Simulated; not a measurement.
# Bands by layer and vacuum level of bilayer T-CdBr2, part 3 of 3

Wanted: the bands by layer, the work function or ionisation potential, and valence spectra of bilayer T-CdBr2. Spin–orbit coupling is left out of the bands unless a step names it.

DFT, LDA, plane-wave PAW, default files, scalar-relativistic.

So far, gap on the k-mesh (eV): step 2 (the crystal that the slab is cut from) 2.53.

**5. Before relaxation**

The unrelaxed cell shows how much of the result comes from relaxation.

input.yaml reads:

```yaml
crystal:
  lattice:
    - [3.985, 0.0, 0.0]
    - [-1.9925, 3.451111234, 0.0]
    - [0.0, 0.0, 24.42075]
  atoms:
    - { symbol: Br, position: [0.333333333, 0.666666667, 0.692884125] }
    - { symbol: Cd, position: [0.666666667, 0.333333333, 0.628589417] }
    - { symbol: Br, position: [0.0, 0.0, 0.564294708] }
    - { symbol: Br, position: [0.666666667, 0.333333333, 0.435705292] }
    - { symbol: Cd, position: [0.333333333, 0.666666667, 0.371410583] }
    - { symbol: Br, position: [0.0, 0.0, 0.307115875] }
kpoints:
  mp_grid: { grid: [12, 12, 1] }
scf:
  occupations: { method: fermi_dirac, width: 0.02 }
  n_extra_bands: 11
hamiltonian:
  xc: lda
  pseudopotentials: { kind: paw }
output:
  forces: true
  write_potential: true
  volumetric_format: []
  efg: { contact_densities: true }
  dos:
    projected: true
    de: 0.05
    e_range: [-30, 12]
    method: { smearing: { sigma: 0.12, scheme: gaussian } }
  eigenstates:
    kpoints:
      - [0.33333333, 0.33333333, 0.0]
      - [0.31666667, 0.31666667, 0.0]
      - [0.3, 0.3, 0.0]
      - [0.28333333, 0.28333333, 0.0]
      - [0.26666667, 0.26666667, 0.0]
      - [0.25, 0.25, 0.0]
      # [... 40 more points ...]
      - [0.36666667, 0.26666667, 0.0]
      - [0.35, 0.3, 0.0]
    e_range: [-8.0, 6.0]
    unfold:
      supercell_matrix: [[1, 0, 0], [0, 1, 0], [0, 0, 1]]
      layers:
        axis: 3
        edges: [0.143321, 0.403558, 0.403658, 0.596342, 0.596442, 0.856679]
```

Run with:

```
$ dft run input.yaml --threads 4 --pin off --max-ram 12288MiB --backend cpu --events-out ev --progress --plain --runs-dir out
```

Elapsed: 26 s, on 4 threads of Arm Neoverse V1, shared host; peak memory 0.89 GiB.

This step gave:

```
free energy                                                         : -27015.9652 eV
Fermi energy                                                        : -0.1142 eV
gap on the k-mesh                                                   : 2.824 eV
share of occupied states in no projected shell                      : 0.0081 of the occupied states in the window
ionisation potential, upper face                                    : 7.358 eV
upper vacuum level less the lowest empty level (Kohn–Sham affinity) : 4.534 eV
ionisation potential, lower face                                    : 7.358 eV
```

A(k,E), total over k along the path and E. Zero: valence-band maximum.

Values in eV⁻¹, 12 rows by 16 columns, each cell a mean:
```
0.0 0.0 0.1 0.1 0.5 1.8 1.5 1.7 1.7 1.0 1.2 1.8 1.9 0.8 0.1 0.0
1.8 1.6 1.4 1.5 0.7 0.1 0.4 0.2 0.2 0.9 0.5 0.1 0.1 0.1 1.0 1.8
0.2 0.2 0.2 0.3 1.2 1.6 1.1 1.4 1.7 1.2 1.4 1.8 1.8 1.9 0.8 0.2
0.0 0.0 0.0 0.0 0.0 0.2 0.9 0.5 0.1 0.0 0.0 0.0 0.1 0.0 0.0 0.0
0.0 0.0 0.0 0.0 0.1 0.1 0.1 0.1 0.1 0.0 0.0 0.0 0.0 0.0 0.0 0.0
0.2 0.3 0.6 0.7 0.9 1.6 2.9 2.3 1.6 1.2 0.9 0.9 0.8 0.5 0.3 0.2
3.7 3.5 4.0 5.1 6.1 7.2 6.0 6.6 6.8 5.7 3.9 3.6 3.4 3.3 3.8 3.6
2.9 3.6 3.5 3.9 2.5 0.6 0.4 0.5 1.4 2.7 3.3 3.7 3.6 3.7 3.6 3.1
2.9 2.3 1.5 0.5 0.8 1.1 1.0 1.1 0.9 0.6 1.5 2.0 1.8 1.9 2.0 2.6
1.6 1.8 1.8 1.7 1.3 1.0 0.9 1.0 1.1 1.5 1.8 1.8 1.8 1.8 2.0 1.6
0.0 0.0 0.0 0.0 0.0 0.0 0.0 0.0 0.0 0.0 0.0 0.1 0.1 0.1 0.1 0.0
0.0 0.0 0.0 0.0 0.0 0.0 0.0 0.0 0.0 0.0 0.0 0.2 0.3 0.2 0.1 0.0
```
Columns: k along the path (Å⁻¹) from 0 to 2.49; rows upwards: E (eV) from -6.26 to 6.03.

Peaks of A(k,E) at the labelled points: for each region the eleven nearest the zero at most, each over 6 % of that point's highest, and the highest may be left out; weight and spread sum the levels within three half widths or 0.3 eV, so near peaks share levels. Peaks of the spectral function, the first 40 of 83 rows:

```csv
point,weight on,E (eV),A (1/eV),weight near the peak,rms spread of levels (eV)
K,total,-3.5,12.55,2,0.005
K,total,-2.38,9.343,4,0.089
K,total,-2.28,14.48,4,0.089
K,total,-2.14,8.62,6,0.181
K,total,-1.92,13.37,3,0.102
K,total,-0.66,7.25,3,0.09
K,total,-0.48,13.55,4,0.135
K,total,-0.28,7.185,3,0.09
K,total,4.22,12.08,2,0.012
K,top,-3.5,3.919,0.637,0
K,top,-2.38,2.911,1.295,0.098
K,top,-2.28,3.948,1.295,0.098
K,top,-2.14,3.407,1.803,0.173
K,top,-1.92,3.468,0.948,0.108
K,top,-0.66,2.112,0.972,0.086
K,top,-0.48,4.604,1.21,0.125
K,top,-0.28,1.792,0.926,0.084
K,top,4.24,4.333,0.695,0.002
K,middle,-3.5,4.488,0.715,0.005
K,middle,-2.38,3.945,1.536,0.086
K,middle,-2.28,5.673,1.536,0.086
K,middle,-2.14,2.904,2.395,0.187
K,middle,-1.92,5.699,1.167,0.095
K,middle,-0.66,2.545,1.144,0.087
K,middle,-0.48,5.418,1.587,0.134
K,middle,-0.28,3.142,1.245,0.092
K,middle,4.22,3.681,0.609,0.012
Γ,total,-3.34,6.529,1,0
Γ,total,-3.02,6.383,1,0
Γ,total,-1.12,6.375,1,0
Γ,total,-0.48,24.27,5,0.03
Γ,total,-0.04,18.23,4,0.033
Γ,total,2.82,6.269,1,0
Γ,total,3.48,6.363,1,0
Γ,total,5.12,10.14,2,0.025
Γ,top,-3.34,2.059,0.314,0
Γ,top,-3.02,2.39,0.376,0
Γ,top,-1.12,1.981,0.312,0
Γ,top,-0.46,6.6,1.348,0.03
Γ,top,-0.06,5.582,1.159,0.033
```

The planar mean, electrostatic potential oscillates, so the rows of the table below give means over windows of 1 Å about each position, cut where the curve ends. Its maxima inside the range that stand out by 2 % of the span (Å: eV): 8.4: -0.766, 9.8: -0.716, 12.2: 6.88, 14.7: -0.718, 16.0: -0.767. Its minima: 7.6: -6.07, 9.1: -2.74, 10.6: -6.11, 13.8: -6.11, 15.3: -2.74, 16.8: -6.07.

From the valence-band maximum. Planar mean, electrostatic potential against z; means over each step:

```csv
z (Å),"planar mean, electrostatic potential (eV)"
0,7.36
1,7.36
2,7.36
3,7.36
4,7.36
5,7.34
6,6.83
7,-0.563
8,-3.22
9,-2.15
10,-2.57
11,-2.11
12,6.38
13,2.64
14,-4.43
15,-1.82
16,-1.75
17,-4.32
18,5.31
19,7.27
20,7.35
21,7.36
22,7.36
23,7.36
24,7.36
```

Levels are drawn here with a half width of 0.05 eV, so heights of A(k,E) don't compare between steps with other widths.

Side by side:

```csv
quantity,this run,base run,difference
"ionisation potential, upper face (eV)",7.3584,7.1219,0.236
upper vacuum level less the lowest empty level (Kohn–Sham affinity) (eV),4.5344,4.1151,0.419
gap on the k-mesh (eV),2.8240,3.0068,-0.183
```

The two runs differ clearly in the upper vacuum level less the lowest empty level (Kohn–Sham affinity): 4.53 eV against 4.12 eV.

**6. Constant-energy maps**

Analysers record intensity over the zone at fixed energy, so the same weights are taken on a square grid of wave vectors.

input.yaml reads:

```yaml
crystal:
  lattice:
    - [3.8430110155, 0.0, 0.0]
    - [-1.9215055077, 3.3281451664, 0.0]
    - [0.0, 0.0, 24.42075]
  atoms:
    - { symbol: Br, position: [0.3333333333, 0.6666666667, 0.6850230705] }
    - { symbol: Cd, position: [0.6666666667, 0.3333333333, 0.6208770774] }
    - { symbol: Br, position: [0.0, 0.0, 0.5569242218] }
    - { symbol: Br, position: [0.6666666667, 0.3333333333, 0.4430390501] }
    - { symbol: Cd, position: [0.3333333333, 0.6666666667, 0.3791496924] }
    - { symbol: Br, position: [0.0, 0.0, 0.3149868878] }
kpoints:
  mp_grid: { grid: [12, 12, 1] }
scf:
  occupations: { method: fermi_dirac, width: 0.02 }
  n_extra_bands: 10
hamiltonian:
  xc: lda
  pseudopotentials: { kind: paw }
output:
  forces: true
  write_potential: true
  volumetric_format: []
  eigenstates:
    kpoints:
      - [0.309465, -0.2527534, 0.0]
      - [0.3957819, -0.2959118, 0.0]
      - [0.4820987, -0.3390702, 0.0]
      - [-0.4315844, -0.3822287, 0.0]
      - [-0.3452675, -0.4253871, 0.0]
      - [-0.2589506, -0.4685455, 0.0]
      # [... 74 more points ...]
      - [-0.0863169, 0.0431584, 0.0]
      - [0.0, 0.0, 0.0]
    e_range: [-3.0, 1.5]
    unfold:
      supercell_matrix: [[1, 0, 0], [0, 1, 0], [0, 0, 1]]
      layers:
        axis: 3
        edges: [0.151192, 0.411094, 0.411194, 0.5888, 0.5889, 0.848818]
```

Wall time 36 s (4 threads); peak memory 0.88 GiB.

This step gave:

| Property | Result |
| --- | --- |
| free energy | -27016.0061 eV |
| Fermi energy | 0.6227 eV |
| gap on the k-mesh | 3.007 eV |
| ionisation potential, upper face | 7.122 eV |
| upper vacuum level less the lowest empty level (Kohn–Sham affinity) | 4.115 eV |
| ionisation potential, lower face | 7.122 eV |

A(k, E = -0.30 eV), top over kx and ky. Zero: valence-band maximum; centre [0, 0, 0]; axes [1, 0, 0], [0, 1, 0].

Ten even steps from '0' (0.45 eV⁻¹) to '9' (2.15 eV⁻¹):
```
35443548784534453
00431246664213400
31431357675313413
65545537773554556
47774104840147774
38666403830466683
54576734643767545
23524369996342532
11510249494201511
23524369996342532
54576734643767545
38666403830466683
47774104840147774
65545537773554556
31431357675313413
00431246664213400
35443548784534453
```
Columns: kx (Å⁻¹) from -1.13 to 1.13; rows upwards: ky (Å⁻¹) from -1.13 to 1.13.

A(k, E = -0.80 eV), top over kx and ky. Zero: valence-band maximum; centre [0, 0, 0]; axes [1, 0, 0], [0, 1, 0].

Ten even steps from '_' (0.38 eV⁻¹) to '@' (2.22 eV⁻¹):
```
::++==++++**--::..::--**++++==++::
++++++++++**==..__..==**++++++++++
++==++++++++==..__..==++++++++==++
::--====++**==--::--==**++====--::
==..__..++==**==..==**==++..__..==
++..____::++++==..==++++::____..++
++==::..==..==--@@--==..==..::==++
++**====++--@@%%@@%%@@--++====**++
++++**==@@==--@@==@@--==@@==**++++
++**====++--@@%%@@%%@@--++====**++
++==::..==..==--@@--==..==..::==++
++..____::++++==..==++++::____..++
==..__..++==**==..==**==++..__..==
::--====++**==--::--==**++====--::
++==++++++++==..__..==++++++++==++
++++++++++**==..__..==**++++++++++
::++==++++**--::..::--**++++==++::
```
Columns: kx (Å⁻¹) from -1.13 to 1.13; rows upwards: ky (Å⁻¹) from -1.13 to 1.13.

Levels are drawn here with a half width of 0.1 eV, so heights of A(k,E) don't compare between steps with other widths.

In the map at -0.30 eV the intensity peaks 0.14 Å⁻¹ from the map's centre (the map runs past the first zone), and 93 % of the points pass 30 % of that peak; the grid step of 0.14 Å⁻¹ is coarse against sharp contours.

**7. What came out**

- ionisation potential: 7.12 eV
- electron affinity (Kohn–Sham): 4.12 eV

What this shows: The valence top of bilayer T-CdBr2 lies 7.12 eV below the vacuum and the lowest empty level 4.12 eV. The gap on the path is direct at Γ. The scalar-relativistic gap is 0.48 eV wider than in the crystal as given, the usual direction, since the bands that disperse along the stacking narrow in few sheets; relaxation of the sheet may add to it. At 21.2 eV the valence spectrum has its highest listed peaks within 10.8 eV at 0.5 eV (Br 4p), 1.7 eV (Br 4p), 3.8 eV (Br 4p) and 6.9 eV (Cd 4d). At 1486.7 eV the valence spectrum has its highest listed peak within 13 eV at 6.9 eV (Cd 4d). The shell named is the one with most of the intensity, cross sections included, not always the one with most states there. In the main run, from 1486.7 eV towards hard X-rays the Br 4s share grows by 33 points, as its cross section falls more slowly with photon energy than those of the shells it gains on. With the starting cell and positions, the ionisation potential moves from 7.12 to 7.36 eV. Semilocal functionals put filled localised shells such as Cd 4d too near the top of the filled states. The slab is slightly polar and has no dipole correction: the values for both faces are one reading in the middle of a sloping vacuum, and the faces differ by about 0.02 eV. Spin–orbit coupling is left out, which matters for the heavy atoms here. The affinity uses the Kohn–Sham gap, which is too small, so the true affinity is lower and the true ionisation potential usually higher.

[Logs are printed without paths, hosts, clocks, repeated set-up lines and the standing remarks that a program may print on its own settings, such as how far it seeks lower states.]

[Hosts, paths, dates, database ids (printed as entryN), source tags and the programs' standing remarks are cut or masked in the printed files.]

[Maps of the electrostatic potential energy from the program leave out the sawtooth potential of an applied field or a dipole correction, so their vacuum need not be flat; work functions include it.]
